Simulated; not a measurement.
# The antisite C_Si (site 1) in SiC (P6_3mc) at charge −2, part 2 of 2

Aim: the structure, spin and electronic states of C_Si (site 1) in SiC (P6_3mc) with charge −2. The model is a cell of 108 host atoms with 1 Si taken out and 1 C put in.

Plane-wave PAW DFT, r2SCAN; relaxation and single points of a defect supercell at fixed charge in a uniform background.

So far. Step 2 (Relaxation, r2SCAN): Among the atoms that came to bonding distance: C59–C101 1.70 Å (from 1.89); C71–C101 1.68 Å (from 1.89); C104–C101 1.69 Å (from 1.89).

## 3. Levels and charges at this geometry

Level of this step: plane-wave PAW DFT, r2SCAN; single point of a charged defect supercell on the structure relaxed with r2SCAN; PAW set soft_1.

The relaxed structure is kept and the sampling changed to a 2×2×2 shifted mesh. This run also reports how far each state near the gap is spread, and the spin density at the nuclei.

The sampling is now a 2×2×2 shifted mesh.

qm2_M2.point/input.yaml

```yaml
crystal:
  checkpoint: "../qm2_M2.relax.run"
  host: checkpoint
total_charge: -2
basis:
  ecutwfc: 500
  xc_grid: 2
hamiltonian:
  xc: r2scan
  pseudopotentials: { kind: paw, paw: { folder: soft_1 } }
kpoints:
  mp_grid: { grid: [2, 2, 2], shift: [0.5, 0.5, 0.5] }
magnetization:
  spin_polarized: true
  initial_magnetization: 2
  spin_locking: { lock_magnetization: hard }
scf:
  occupations: { method: fermi_dirac, width: 0.01 }
  max_iter: 60
output:
  forces: true
  eigenvalues: true
  charged_corrections:
    epsilon: [7.09, 7.09, 7.35]
    static_epsilon: [10.43, 10.43, 10.95]
    defect_position: [0.666667, 0.666667, 0.499722]
  eigenstates: { localisation: true }
  populations: true
  efg: {}
  band_densities: [{ bands: [v1, v1] }, { bands: [c1, c1] }]
  write_density: true
  write_potential: true
  volumetric_format: npy
checkpoint:
  read: "../qm2_M2.relax.run"
  write: "../qm2_M2.point.run"
  compress: false
  write_wavefunctions: false
  write_every: 100000
```

On the command line:

```sh
dft run input.yaml --threads 4 --pin off --max-ram 15073MiB --backend cpu --events-out ev --progress --plain --runs-dir out
```

Numbers of over 12 decimals in the logs are rounded to 6 here.

The program printed:

```text
[...]
crystal.checkpoint: the structure is that of <dir>, a `relax` run, at its step 6: its result, under r2scan at a charge of -2 e; 108 atoms read, 0 with a starting moment; crystal.structure_sha256 for this input is
[...]
Crystal: 108 atoms, lattice volume = 1116.095 Å³
Basis set: ecut = 500 eV, 28399 PW (Γ), exchange–correlation on 144×144×240 points (8 copies of the dense FFT grid, shifted against one another)
Bands: 326, of which v1, the nominal top of the filled ones, is band 217 counted from 1 (216 counted from 0)
Symmetry: 1 space group operations
[...]
k-points: 4 of 8 (time reversal used)
[...]
Stability of the state it starts from, as read at its close in the collinear treatment: not read, because the mixer in use, unlike msr1, does not test its closes by its own steps (another_mixer); its run was given moments
Starting moments: Σ|m| = 2 μB on 108 of 108 sites; this step starts from the density that it was given
[...]
SCF iter  11: F=-47716.335715 eV  HF=-47716.335715 eV  |F-HF|=1.32e-9  |Δ(HF+E_count)|=   4.34e-9  Δρ=6.02e-7 (↑6.02e-7 ↓5.38e-7)  dr2=1.09e-8  dr2_τ=4.14e-11  dr2_m=3.83e-10  M=2.000 μB ∫|m|=2.052 μB  ethr=1.22e-11  ⟨swp⟩=7.0  Hψ=12227  notcnv=0
SCF 1 converged in 11 iterations: F = -47716.335715 eV  dr2 = 1.09e-8
[...]
this state was not tested for a lower state beside it, because the mixer in use, unlike msr1, does not test its closes by its own steps (another_mixer; see scf.mixing.algorithm and scf.lower_state_search)
SCF converged after 11 iterations
Magnetization: 2.0000 μB (218.0000 up, 216.0000 down)
Absolute magnetization: 2.0587 μB (∫|ρ↑−ρ↓|, with the PAW one-centre terms)
[...]
Per-site moments (μB) at R_I (Å): [(0.00345543, 0.776150), (0.00342404, 0.775627), (0.00630222, 0.776844), [... 105 left out ...]
Free energy (F): -47716.335715 eV
[...]
Internal energy: -47716.335714 eV  (E = F + TS)
E sigma→0 (E₀):  -47716.335714 eV
Entropy (-TS):   -0.000000 eV (-0.000 meV/atom)
Fermi energy:    12.052790 (↑ 12.215963, ↓ 10.664215) eV
[...]
--- Forces (eV/Å), atoms counted from 1 ---
  atom   1  Si     0.03471699    -0.01640391     0.02786075
  atom   2  Si    -0.06908890     0.04973832     0.06768669
  [... 47 atoms left out ...]
  atom  50  Si    -0.08622627     0.02914131     0.07500170
  atom  51  Si    -0.02770433    -0.00642573     0.01167349
  [... 7 atoms left out ...]
  atom  59  C     -0.10719743    -0.02186442    -0.05639912
  [... 3 atoms left out ...]
  atom  63  Si     0.04211820    -0.01275542     0.01393333
  [... 7 atoms left out ...]
  atom  71  C     -0.02797714     0.05001793    -0.02629540
  [... 17 atoms left out ...]
  atom  89  Si    -0.00591917    -0.04720130     0.01123553
  [... 8 atoms left out ...]
  atom  98  Si    -0.06331219     0.06762780     0.07910153
  [... 2 atoms left out ...]
  atom 101  C      0.11785500    -0.08116505     0.08643266
  [... 2 atoms left out ...]
  atom 104  C      0.07821961    -0.05305240    -0.05384053
  [... 2 atoms left out ...]
  atom 107  C     -0.01726474     0.12960975    -0.05008366
  [... 1 atom left out ...]
  max |Σ_I F_I| component: 4.74e-2 eV/Å
--- PAW observables at the nuclei: V_zz in 10²¹ V/m², potentials from the cell's mean, atoms counted from 1 ---
  [... 98 lines on atoms farther from the defect left out ...]
  atom  50  Si V_zz =    +0.688600   η = 0.6497   by run symmetry: allowed
            electrostatic potential = -1361.377235 V   contact ρ = 12851.140744 e/Å³   contact ρ_s (e/Å³): all electrons +0.128832, valence +0.127331
  atom  51  Si V_zz =    +0.635518   η = 0.5419   by run symmetry: allowed
[...]
atom  59  C  V_zz =    +2.282932   η = 0.0682   by run symmetry: allowed
[...]
atom  63  Si V_zz =    +0.457916   η = 0.5065   by run symmetry: allowed
[...]
atom  71  C  V_zz =    +2.221777   η = 0.0298   by run symmetry: allowed
[...]
atom  89  Si V_zz =    +0.847933   η = 0.8812   by run symmetry: allowed
[...]
atom  98  Si V_zz =    +0.699094   η = 0.6172   by run symmetry: allowed
[...]
atom 101  C  V_zz =    -0.120809   η = 0.9552   by run symmetry: allowed
[...]
atom 104  C  V_zz =    +2.380608   η = 0.0019   by run symmetry: allowed
[...]
atom 107  C  V_zz =    +2.276788   η = 0.0662   by run symmetry: allowed
[...]
F Makov-Payne    = n/a  (the rows are of the electrons' constant alone; dft place-levels tells what screens the charge)
[...]
--- Band table (eV; the first three rows and the last of 8) ---
[...]
[... further k-points left out ...]
--- Löwdin populations: 108 sites ---
  site symbol       q [e]    m [muB]
     0     Si      2.9514     0.0155
     1     Si      2.9473     0.0157
  [... 47 atoms left out ...]
    49     Si      2.9721     0.0158
    50     Si      2.9936     0.0319
  [... 7 atoms left out ...]
    58      C      4.7129     0.0142
  [... 3 atoms left out ...]
    62     Si      2.9945     0.0326
  [... 7 atoms left out ...]
    70      C      4.7088     0.0121
  [... 17 atoms left out ...]
    88     Si      2.9910     0.0205
  [... 8 atoms left out ...]
    97     Si      2.9721     0.0158
  [... 2 atoms left out ...]
   100      C      3.9052     0.0113
  [... 2 atoms left out ...]
   103      C      4.7223     0.0055
  [... 2 atoms left out ...]
   106      C      4.7123     0.0141
  [... 1 atom left out ...]
  spilling = 0.010675 (of n_electrons = 434.000000)
--- Band densities, each state counted as filled ---
  window                                       electrons  max residual (eV)  cut levels
  bands: [v1, v1]                    1.000000 + 1.000000             1.6e-4           0
  bands: [c1, c1]                    1.000000 + 1.000000             1.5e-4           0
```

Wall time 8.1 min (4 threads of Arm Neoverse V2, shared host); peak memory 9.1 GiB.

Under r2SCAN at a 2×2×2 shifted mesh the largest force component on this structure is 0.15 eV/Å, so it isn't at rest in these settings.

States next to the filling edge at the first k-point, on the run's own zero (eigenstates.tsv). The participation number counts the atoms that a state is spread over, of 108; bands count from 0.

```tsv
spin	band	energy (eV)	occupation	participation	largest share on	share
down	210	8.591	1.00	75.0	C68	0.03
down	211	8.734	1.00	72.1	C7	0.03
down	212	8.839	1.00	75.6	C31	0.02
down	213	8.853	1.00	71.1	C105	0.03
down	214	8.954	1.00	79.1	C107	0.03
down	215	9.085	1.00	81.9	C107	0.02
down	216	12.171	0.00	100.9	Si28	0.02
down	217	12.191	0.00	100.7	Si4	0.02
down	218	12.444	0.00	95.0	Si40	0.02
down	219	12.495	0.00	92.3	Si75	0.02
down	220	12.785	0.00	104.9	Si64	0.01
up	212	8.824	1.00	75.7	C31	0.02
up	213	8.837	1.00	71.2	C105	0.03
up	214	8.937	1.00	79.0	C107	0.03
up	215	9.071	1.00	81.9	C107	0.02
up	216	12.066	1.00	100.3	Si28	0.02
up	217	12.086	1.00	100.4	Si87	0.02
up	218	12.344	0.00	93.4	Si40	0.02
up	219	12.396	0.00	89.6	Si75	0.02
up	220	12.701	0.00	104.9	Si64	0.01
up	221	13.030	0.00	77.8	C101	0.05
up	222	13.263	0.00	95.3	C101	0.02
```

Under r2SCAN at the first k-point of a 2×2×2 shifted mesh, the highest filled state is spin up, spread over 100 of 108 atoms, and the lowest empty one, 0.09 eV above it, is spin down, spread over 101 of 108 atoms.

Löwdin populations of the atoms near the centre, and their excess over far atoms of the same element, which can also hold differences between inequivalent host sites (the log counts sites from 0):

```tsv
atom	distance from the centre (Å)	electrons	excess
C101	0.02	3.905	-1.081
C59	1.69	4.713	-0.274
C107	1.69	4.712	-0.274
C104	1.69	4.722	-0.264
C71	1.70	4.709	-0.278
Si50	3.03	2.972	0.008
Si63	3.03	2.995	0.030
Si98	3.03	2.972	0.008
```

The atoms' spheres hold 0.40 of the 2 μB, none over 0.01 μB.

Contact couplings A = (2/3) μ0 ge μB gN μN ρs / (2S h), for each element's most abundant magnetic isotope:

```tsv
atom	isotope	distance from the centre (Å)	contact spin density (e/Å³)	A (MHz)
C59	13C	1.69	0.246	20.5
C107	13C	1.69	0.246	20.5
C71	13C	1.70	0.208	17.3
C36	13C	7.78	0.190	15.8
C48	13C	7.77	0.189	15.7
C94	13C	5.66	0.179	14.9
C21	13C	5.65	0.177	14.8
C81	13C	5.65	0.177	14.7
C96	13C	7.14	0.175	14.5
C46	13C	6.44	0.173	14.5
```

Spin density in the ac plane at fractional y = 0.667, through the centre, with atoms of Si and C within 0.45 Å of it.

Ten even steps from '0' (-0.24 × 1e-3 e/Å³) to '9' (7.97 × 1e-3 e/Å³), each cell a mean:
```
02333332112223332112222221
22211111222111111222111111
32100000232100001331000001
53111101452111112431111113
11123321111234311111244311
00023310000133310000244210
00002211100012211100122111
54420134444310244443300245
98741257888631356555412589
87420136786310133332101368
65200002564100001221000025
12333310112211112584111001
12333331011211124563111111
21111111221110011111000112
30000012320000012221000013
42001012541111112421111114
11123210111234310001354210
00123210000233210001343100
11121000011122100011111000
44420145555310245555300344
77631479998621479999622577
76420147886310257886300256
53100024652000025642000135
10122232110122332111122221
```
Columns run along a (9.2 Å), rows up along c (15.1 Å). Atoms in or near the plane, at fractional coordinates: Si at (0.99, 0.50), Si at (0.00, 0.00), C at (0.00, 0.87), C at (0.00, 0.37), Si at (0.34, 0.50), Si at (0.33, 0.00), C at (0.34, 0.87), C at (0.33, 0.37), C at (0.67, 0.50), Si at (0.67, 0.00), C at (0.67, 0.87), C at (0.67, 0.39).

Valence density in the ac plane at fractional y = 0.667, through the centre, with atoms of Si and C within 0.45 Å of it. It is the smooth field of the valence electrons, not physical close to the nuclei.

Ten even steps from '0' (0.1 e/Å³) to '9' (1.6 e/Å³), each cell a mean:
```
11110011111100111111100111
64100013553100014552100124
98410136997310148995211259
87421136886321247885211258
11111111111111111111111111
00011100000011100000011000
00123310000133210000233200
00134320000234310001244210
00011100000112100000111100
00011100000011100000111000
11122221111222222222222211
01222221002222358885323320
11110011111110136873101111
53100013553100025762000125
98310137996211259995211269
87421236886311235653211358
11111111111111100000111111
00011100000011100000011000
00123310000133210000233200
00134320000234310001244210
00011100000111100000111100
00011100000011100000011000
11222221111222211111222211
01222221002222221012222221
```
Columns run along a (9.2 Å), rows up along c (15.1 Å). Atoms in or near the plane, at fractional coordinates: Si at (0.99, 0.50), Si at (0.00, 0.00), C at (0.00, 0.87), C at (0.00, 0.37), Si at (0.34, 0.50), Si at (0.33, 0.00), C at (0.34, 0.87), C at (0.33, 0.37), C at (0.67, 0.50), Si at (0.67, 0.00), C at (0.67, 0.87), C at (0.67, 0.39).

Electrostatic potential energy in the ac plane at fractional y = 0.667, through the centre, with atoms of Si and C within 0.45 Å of it. With pseudopotentials it is smooth inside the atoms' cores, unlike the true potential.

Ten even steps from '0' (-32 eV) to '9' (13 eV), each cell a mean:
```
32689973223799852324899842
67899998668999997668999986
02799984004899982016999961
14777785225877784236877873
99987789999877899999877899
99999999999999999999999999
99998899999988999999988999
99876789999876789999867899
99887789999877789999877899
99999999999999999999999999
57899987557898898789989975
42589862442688871016888723
32699973233799983137999732
67999997668999996468999986
03899983005898970006989850
24877785226876786458877862
99987789999887899999877899
99999999999999999999999999
99988899999988899999988999
99876789999876789999867899
99887889999877899999877899
99999999999999999999999999
56899987557899986557999975
52589862442689842533799733
```
Columns run along a (9.2 Å; values clipped at the 3rd and 97th percentile), rows up along c (15.1 Å). Atoms in or near the plane, at fractional coordinates: Si at (0.99, 0.50), Si at (0.00, 0.00), C at (0.00, 0.87), C at (0.00, 0.37), Si at (0.34, 0.50), Si at (0.33, 0.00), C at (0.34, 0.87), C at (0.33, 0.37), C at (0.67, 0.50), Si at (0.67, 0.00), C at (0.67, 0.87), C at (0.67, 0.39).

From the caveats of place-levels on the r2SCAN run of this state at a 2×2×2 shifted mesh, each cut to its opening words:

- charge −2 (2 μB): it parts from the run at its places by a charge that spreads by about 7 Å along one vector (2.6 Å or more is wide), by its potential at epsilon [7.09, 7.09, [...]
- charge −2 (2 μB): its alignment with the host at atomic sites is doubtful: the mean over the far sites moves by -0.1975 eV from their farther parts to their nearer, more than [...]
- charge −2 (2 μB): its sublattices stand up to 0.0190 Å off the host's, which by the two runs' forces adds about +0.03 eV to its energy against the host's, and moves the band [...]
- charge −2 (2 μB): its moments are held at its close (magnetization.spin_locking), by a field of 0.035 eV a Bohr magneton, and its energy and levels are of the state that this [...]
- charge −2 (2 μB): flagged: stability check not made

## 4. Results

| Quantity | Value |
| --- | --- |
| charge | −2 |
| total moment | 2.00 μB, locked in the input |
| energy gained in the first finished relaxation of this state as set up | 4.85 eV, from the randomly displaced start |
| largest displacement from the ideal sites | 0.21 Å |
| neighbours of C101 | C 1.68, C 1.69, C 1.70, C 1.70, Si 3.02, Si 3.03, Si 3.03, Si 3.03, Si 3.04, Si 3.04, Si 3.04, Si 3.05, Si 3.05, Si 3.05 Å |
| move of C101 off its site | 0.02 Å |
| highest filled state at the first k-point | spin up, spread over 100 of 108 atoms |
| lowest empty state at the first k-point | 0.09 eV above it, spin down, spread over 101 of 108 atoms |

In words: At charge −2 the cell relaxes by 4.85 eV from its start (a figure that depends in part on that start) in its first finished relaxation; after the last one (r2SCAN) atoms stand up to 0.21 Å from the ideal sites; at the first k-point the highest filled state is spread over 100 of 108 atoms and the lowest empty one lies 0.09 eV above it. place-levels (r2SCAN) holds charge −2 at 0 μB (lowest) and 2 μB (0.01 eV over the lowest), and puts (−1/−2) at 2.45 eV (with band filling) above the valence top, with a gap of 2.37 eV. The energy fell by 4.847 eV from the randomly displaced start; against the sites as typed, C104 ends farthest off, by 0.21 Å, once the mean shift is taken out. Under r2SCAN the spin or a carrier reads as spread out; as far as it is, those hyperfine couplings shrink as the cell grows and aren't those of a centre alone. Keep in mind: r2SCAN makes the gap too small and tends to spread out bound carriers; force components of up to 0.15 eV/Å remain in a run at the final settings.

[Logs are printed without paths, hosts, clocks, repeated set-up lines and the standing remarks that a program may print on its own settings, such as how far it seeks lower states.]

[Hosts, paths, dates, database ids (printed as entryN), source tags and the programs' standing remarks are cut or masked in the printed files.]

[A defect's name tells the site on which it was built; relaxed atoms can leave that site.]

[For some hosts the program warned that the k-mesh of the response run may be too coarse for force constants and the static dielectric constant; such warnings are not shown here.]
